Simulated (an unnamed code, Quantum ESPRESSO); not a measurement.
**ZrO2 (001), tetragonal: biaxial strain and the free axis**

A thin film takes the in-plane lattice of its substrate and is free along the normal. How do the free axis and the stress follow the misfit? The strained cell has c along the film normal; unstrained it is a = 3.5827 Å, b = 3.5827 Å, c = 5.1741 Å, α = 90.00°, β = 90.00°, γ = 90.00°, with 6 atoms. The symmetry of the cell is held, so distortions that would lower it, which this phase may prefer, aren't tested.

Calculated with Quantum ESPRESSO 7.5, PBEsol, PseudoDojo 0.4.1 norm-conserving potentials, cutoff 1170 eV, Fermi–Dirac smearing 0.02 eV, k-mesh 8×8×6, no spin polarisation, no spin-orbit coupling.

Relaxed positions at 0 %:

```csv
atom,x,y,z
Zr,0.0000,0.0000,0.0000
Zr,0.5000,0.5000,0.5000
O,0.0000,0.5000,0.2016
O,0.0000,0.5000,0.7016
O,0.5000,0.0000,0.2984
O,0.5000,0.0000,0.7984
```

| ε∥ (%) | a (Å) | c (Å) | ε⊥ (%) | σ (GPa, tension positive) |
| --- | --- | --- | --- | --- |
| −3 | 3.4753 | 5.2539 | 1.541 | −18.72 |
| −2 | 3.5111 | 5.2239 | 0.961 | −12.13 |
| 0 | 3.5827 | 5.1741 | 0.000 | −0.01 |
| 1 | 3.6186 | 5.1536 | −0.397 | 5.51 |
| 2 | 3.6544 | 5.1351 | −0.754 | 10.65 |
| 3 | 3.6902 | 5.1190 | −1.065 | 15.44 |

**Question.** A film of this kind shows the reflection with d = c/4 at 2θ = 72.705° (Cu Kα1, λ = 1.5406 Å). What are its in-plane strain and stress?

Least squares with y = y0 + y1 ε + y2 ε² (ε in %) gives ε⊥ = 0.002 + (−0.4324) ε + (0.0261) ε² and σ = −0.01 + (5.694) ε + (−0.181) ε² GPa. The linear terms put the ratio of free to applied strain at −0.432 and the biaxial modulus at 569 GPa.

Bragg's law gives c = 4λ/(2 sin θ) = 5.1981 Å, so ε⊥ = 0.464 %. Solving the quadratic for the root near zero gives ε∥ = −1.01 % and σ = −5.92 GPa. The run was made at −1 % and its stress is −5.90 GPa.

With c as the unique axis, zero normal stress gives ε⊥/ε∥ = −2C13/C33 for relaxed atoms, so 2C13/C33 is about 0.43.

The negative ε² term means that the crystal stiffens in compression and softens in tension.

The same fit over all rows at other levels or in other programs gives the strain ratio = −0.433 with PBEsol (unnamed code) and −0.433 with PBEsol (Quantum ESPRESSO, GBRV).

Wall times in the study that this comes from, which may hold more runs than are used here (PBEsol, ZrO2, 6 atoms, k-mesh 8×8×6), on shared hosts:

| program | run | cutoff | hardware | runs | wall time |
| --- | --- | --- | --- | --- | --- |
| unnamed code | cell relaxation | 600 eV | 4 threads of Arm Neoverse V2 | 1 | 16 s |
| unnamed code | cell relaxation and bands | 600 eV | 4 threads of Arm Neoverse V2 | 7 | 8.2 to 18 s each |

[Logs are printed without paths, hosts, clocks, repeated set-up lines and the standing remarks that a program may print on its own settings, such as how far it seeks lower states.]
